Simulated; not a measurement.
MnGe (P2_13), space group P2_13: resistivity against temperature.

Level of theory: DFT PBEsol, scalar-relativistic, plane waves, PAW; PAW set soft_1. Run with cutoff 420 eV, 6×6×6 k-mesh, Gaussian occupations, smearing width 0.15 eV, collinear spin, 12×12×12 scattering mesh, 2×2×2 q-mesh, PAW set soft 1, starting moments 2.06 2.06 2.06 2.06 0 0 0 0 μB. The run is spin-polarised, with a total moment of 7.27 μB a cell (absolute 8.48). The program's warnings: phonon interpolation lacks quadrupole term.

Phonon-limited, linearised Boltzmann equation on a 12x12x12 mesh. Table of resistivity, along x by temperature:

```
temperature (K)  resistivity, along x (μΩ cm)
             20                        0.0519
             50                          2.41
             80                          9.42
            100                          15.7
            150                          33.2
            200                          50.6
            273                            75
            300                          83.8
            400                           116
            500                           146
            600                           176
            800                           232
```

Question: Describe the result.

The resistivity, along x is 83.8 μΩ cm at 300 K. Above the Debye range the phonon population grows as T, and so does the scattering: the resistivity is close to linear in T.

The run (DFPT phonons and electron-phonon coupling, PBEsol, spin-polarised, MnGe, 8 atoms, k-mesh 6×6×6, cutoff 420 eV, q-mesh 2×2×2, dense mesh 12×12×12) took 18 min on 8 threads of Arm Neoverse V2, shared host.

[Logs are printed without paths, hosts, clocks, repeated set-up lines and the standing remarks that a program may print on its own settings, such as how far it seeks lower states.]

[Hosts, paths, dates, database ids (printed as entryN), source tags and the programs' standing remarks are cut or masked in the printed files.]
